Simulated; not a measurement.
# GaAs (F-43m): free strain along [010] against strain, fitted and tested on a withheld row

System: GaAs (F-43m), 1 Ga and 1 As in the cell. From the study “GaAs (F-43m) under uniaxial strain along [001]”.

Method: DFT PBE, scalar-relativistic, plane waves, PAW; PAW set soft_1. Settings shared by all rows: cutoff 420 eV, 12×12×12 k-mesh, Gaussian occupations, smearing width 0.02 eV. At strain (%) 2, 3 and 4 the gap on the mesh is under 0.05 eV, where mesh and smearing no longer suit, so these members are left out. Only the zone centre was solved, so an instability at another wavevector cannot show here.

Stress is positive in compression; energies are extrapolated to zero smearing, and E0 is that at rest; members with a gap under 0.05 eV are left out; the edges not held and the atoms are relaxed in each cell; all runs use 12×12×12 k points and Gaussian smearing of 0.02 eV.

Results; the value marked ? is withheld:

| strain (%) | free strain along [010] (%) |
| --- | --- |
| -4 | 1.278 |
| -3 | 0.940 |
| -2 | 0.614 |
| -1 | 0.301 |
| 0 | 0.000 |
| 1 | ? |

**Question.** What free strain along [010] should the row at strain = 1 % hold? Fit a suitable law to the other rows.

**Law.** A free edge answers a strain in proportion at first, so a parabola holds the ratio and its change. In symbols, y = c0 + c1 x + c2 x², both in %, with free strain along [010] in %.

**Fit.** Least squares on 5 rows gives c0 = 2.8571e-5, c1 = -0.29464 and c2 = 0.0062143.

| strain (%) | computed | fit | computed − fit |
| --- | --- | --- | --- |
| -4 | 1.278 | 1.2780 | 0.0000 |
| -3 | 0.940 | 0.9399 | 0.0001 |
| -2 | 0.614 | 0.6142 | -0.0002 |
| -1 | 0.301 | 0.3009 | 0.0001 |
| 0 | 0.000 | 0.0000 | 0.0000 |

At zero strain the ratio is −c1 = 0.295, the Poisson ratio for this pair of directions.

**Prediction.** At strain = 1 % the law predicts -0.2884 %. The computed value is -0.288 %, within one unit of its last digit of the prediction. The row lies beyond the fitted rows, so this is an extrapolation. The miss is of the size of the rounding of the printed values.

Measured cost of this study's runs, whether or not they are used above (PBE, GaAs, 2 atoms, k-mesh 12×12×12, cutoff 420 eV), all on 4 threads of Arm Neoverse V2, shared host:

| run | runs | wall time |
| --- | --- | --- |
| cell relaxation | 7 | 3.1 to 13 s each |
| DFPT phonons | 6 | 11 to 30 s each |

[Hosts, paths, dates, database ids (printed as entryN), source tags and the programs' standing remarks are cut or masked in the printed files.]
